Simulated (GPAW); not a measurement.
**GaN (P6_3mc): changed settings of a GW run in GPAW**

What do changed inputs do to GW on GaN (P6_3mc)?

Program: GPAW 26.7.0. Level of theory: PBE and many-body steps on it, plane waves. Results are calculated unless marked as measured.

The database entry behind the starting cell differs from later determinations by our own check (about 0.3 % short, ideal inner coordinate), so it need not match the best structure at ambient conditions.

## 1. Set-up

The structure is hexagonal, space group P6_3mc (No. 186). The conventional cell has a = 3.180 Å, b = 3.180 Å, c = 5.166 Å, α = 90.00°, β = 90.00°, γ = 120.00°. Nearest to Ga lie 4 N at 1.94 to 1.95 Å. N has 4 Ga at 1.94 to 1.95 Å nearest. Farther neighbours and most contacts between anions are not listed.

As a file:

```cif
data_structure
_symmetry_space_group_name_H-M 'P6_3mc'
_symmetry_Int_Tables_number 186
_cell_length_a 3.1800
_cell_length_b 3.1800
_cell_length_c 5.1660
_cell_angle_alpha 90.000
_cell_angle_beta 90.000
_cell_angle_gamma 120.000
_cell_volume 45.24
loop_
_atom_site_label
_atom_site_type_symbol
_atom_site_symmetry_multiplicity
_atom_site_Wyckoff_symbol
_atom_site_fract_x
_atom_site_fract_y
_atom_site_fract_z
_atom_site_occupancy
Ga1 Ga 2 b 0.33333 0.66667 0.00000 1
N1 N 2 b 0.33333 0.66667 0.37500 1
```

The cell and positions come from the Crystallography Open Database and are kept as given unless a step says otherwise.

## 2. Base

This step: GPAW 26.7.0; G0W0 on PBE, plane waves, PAW.

G0W0 replaces the xc potential by the self-energy, built once from these orbitals. Only a window of levels is corrected, while the sums run over the empty bands that the input names.

run.py reads:

```python
import json
import numpy as np
from gpaw.mpi import world
from gpaw.response.g0w0 import G0W0

gw = G0W0('full.gpw',
    filename='gw',
    kpts=[0],
    bands=(6, 10),
    ecut=75,
    nbands=66,
    integrate_gamma='WS',
    ppa=True)
gw.calculate()
res = {mode: {k: v for k, v in r.items() if k != 'sigma_eskwn'}
       for mode, r in gw.all_results.items()}

if world.rank == 0:
    with open('result.json', 'w') as f:
        json.dump(res, f, default=lambda x: x.tolist())
```

Started as:

```sh
mpirun -n 4 gpaw python run.py
```

Numbers of over 12 decimals in the logs are rounded to 6 here.

The log of the run:

```text
Using integrator: PointIntegrator
FrequencyGridDescriptor(from 0.000+0.000j to 0.000+27.211j eV, 2 points)
Nonperiodic BCs:  [False False False]
Using integrator: PointIntegrator
FrequencyGridDescriptor(from 0.000+0.000j to 0.000+27.211j eV, 2 points)
Nonperiodic BCs:  [False False False]
  ___  _ _ _
 |   || | | |
 | | || | | |
 |__ ||_____|
 |___|

BZ k-points: Symmetries present (total): 6

  [... matrices ...]
144 k-points: 6 x 6 x 4 Monkhorst-Pack grid + [1/12,1/12,1/8]
24 k-points in the irreducible part of the Brillouin zone
       k-points in crystal coordinates                weights
   0:     0.00000000    0.00000000    0.00000000          1/144
   1:     0.00000000    0.00000000    0.25000000          2/144
   2:     0.00000000    0.00000000    0.50000000          1/144
   3:     0.16666667    0.00000000   -0.25000000          6/144
   4:     0.16666667    0.00000000    0.00000000          6/144
   5:     0.16666667    0.00000000    0.25000000          6/144
   6:     0.16666667    0.00000000    0.50000000          6/144
   7:     0.33333333   -0.16666667    0.00000000          6/144
   8:     0.33333333   -0.16666667    0.25000000         12/144
   9:     0.33333333   -0.16666667    0.50000000          6/144
          ...
  23:     0.50000000    0.50000000    0.50000000          3/144

Distributing spins, k-points and bands (1 x 1 x 4) over 4 processes
Number of blocks: 1

Quasi particle states:
k-points (IBZ indices): [0]
Band range: (6, 10)
  [... matrices ...]
Computational parameters:
Plane wave cut-off: 75 eV
Number of bands: 66
Coulomb cutoff: None
Broadening: 0.1 eV

fxc modes: GW
Kernel: RPA
Using Godby-Needs plasmon-pole approximation:
  Fitting energy: i*E0, E0 = 1.000 Hartree
Summing all q:

Calculating screened Coulomb potential
No Coulomb truncation
FrequencyGridDescriptor(from 0.000+0.000j to 0.000+27.211j eV, 2 points)
Removing empty qpoint cache files...

Calculating chi0 body with:
    Ground state adapter containing:
    Number of spins: 1
    Number of kpoints: 144
    Number of irreducible kpoints: 24
    Number of completely occupied states: 8
    Number of partially occupied states: 8
    Occupied states memory: 1.1865234375 M / cpu

    Linear response parametrization:
    q_c: [1.3877787807814457e-17, 1.3877787807814457e-17, 0.0]
    Number of frequency points: 2
    Planewave cutoff: 75.0
    Number of bands: 66
    Number of planewaves: 67
    Broadening (eta): 1e-06
    comm.size: 4
    kncomm.size: 4
    blockcomm.size: 1

    Memory estimate of potentially large arrays:
        chi0_wGG: 0.136993 M / cpu
Integrating chi0 body.

Symmetries of q_c:
    Direct symmetries (Uq -> q): 6
    Indirect symmetries (TUq -> q): 6
In total 12 allowed symmetries.

  [... matrices ...]
24 groups of equivalent kpoints. 83.333333% reduction.

Integral kind: response function
Integrating chi0 head and wings.

Symmetries of q_c:
    Direct symmetries (Uq -> q): 6
    Indirect symmetries (TUq -> q): 6
In total 12 allowed symmetries.

  [... matrices ...]
24 groups of equivalent kpoints. 83.333333% reduction.

Integral kind: response function wings

Calculating chi0 body with:
    Ground state adapter containing:
    Number of spins: 1
    Number of kpoints: 144
    Number of irreducible kpoints: 24
    Number of completely occupied states: 8
    Number of partially occupied states: 8
[... the further q-points ...]

Results:
f:      Occupation numbers
eps:     KS-eigenvalues [eV]
vxc:     KS vxc [eV]
exx:     Exact exchange [eV]
sigma:   Self-energies [eV]
dsigma:  Self-energy derivatives
Z:       Renormalization factors
qp:      QP-energies [eV]

k-point 0 (0): (0.000, 0.000, 0.000)                GW
band       f     eps     vxc     exx   sigma  dsigma       Z      qp
                                                                   GW
   6   1.000   6.574 -19.044 -22.397   3.144  -0.265   0.790   6.408
   7   1.000   6.574 -19.044 -22.397   3.143  -0.265   0.790   6.408
   8   0.000   8.624 -15.767 -11.504  -2.927  -0.217   0.822   9.721
   9   0.000  10.965 -15.203 -10.099  -3.599  -0.207   0.828  12.211
```

It took 72 s on 4 MPI ranks of Arm Neoverse V1, shared host; peak memory 1.1 GiB.

This step gave:

- G0W0 gap on the points computed: 3.313 eV
- least direct G0W0 gap on the computed points: 3.313 eV
- Z at the valence top: 0.7903
- Z at the conduction bottom: 0.8215
- starting gap on the mesh: 2.050 eV
- k of the valence top: 0, 0, 0
- k of the conduction bottom: 0, 0, 0

The gap on the mesh goes from 2.05 eV to 3.31 eV, a correction of +1.26 eV.

## 3. Unknown kernel

This step: G0W0 with a vertex from the B3LYP kernel on PBE, plane waves, PAW.

Changes to run.py since step 2:

```diff
@@ -9,6 +9,7 @@
     bands=(6, 10),
-    ecut=75,
-    nbands=66,
+    ecut=100,
+    nbands=102,
     integrate_gamma='WS',
-    ppa=True)
+    ppa=True,
+    xc='B3LYP')
 gw.calculate()
```

Started as:

```sh
mpirun -n 4 gpaw python run.py
```

The log of the run:

```text
Using integrator: PointIntegrator
FrequencyGridDescriptor(from 0.000+0.000j to 0.000+27.211j eV, 2 points)
Nonperiodic BCs:  [False False False]
Using integrator: PointIntegrator
FrequencyGridDescriptor(from 0.000+0.000j to 0.000+27.211j eV, 2 points)
Nonperiodic BCs:  [False False False]

--- the script ended with ---
AttributeError: 'XCFlags' object has no attribute 'xc'
```

Elapsed: 12 s, on 4 MPI ranks; peak memory 0.58 GiB.

The run stopped with an error after 12 s.

The program's words: AttributeError: 'XCFlags' object has no attribute 'xc'

The fault put into this input: unknown kernel.

## 4. Side by side

Times are wall times on 4 MPI ranks of Arm Neoverse V1, shared host, good to a factor of about two.

```tsv
run	mesh	bands	screening cutoff (eV)	DFT gap (eV)	gap on the mesh (eV)	direct (eV)	time
base	6×6×4	66	75	2.050	3.313	3.313	72 s
```

## 5. Summary of results

```json
{
  "base": "3.313 eV",
  "known limits": "not at the basis limit; no spin-orbit coupling"
}
```

What this shows: Bands and cutoff are finite, so the gap is not at the basis limit. The miss can reach some tenths of an eV and take either sign; the mesh is an error of its own. These stock PAW sets were not made for GW; the filled d or f shell of Ga lies in the frozen core, which bears on start and correction. In the G0W0 run levels were corrected at 1 k point alone, so a gap called «on the mesh» is the least over those, and an edge elsewhere would be missed. The many-body steps are scalar-relativistic: spin-orbit coupling is not in them.

[Paths, hosts, dates, memory and timing lines, banners, echoed tables and standing remarks are left out of the program output.]

[Logs are printed without paths, hosts, clocks, repeated set-up lines and the standing remarks that a program may print on its own settings, such as how far it seeks lower states.]

[Runs of the session that timed out or met a known fault of the program may be left out.]

[Hosts, paths, dates, database ids (printed as entryN), source tags and the programs' standing remarks are cut or masked in the printed files.]
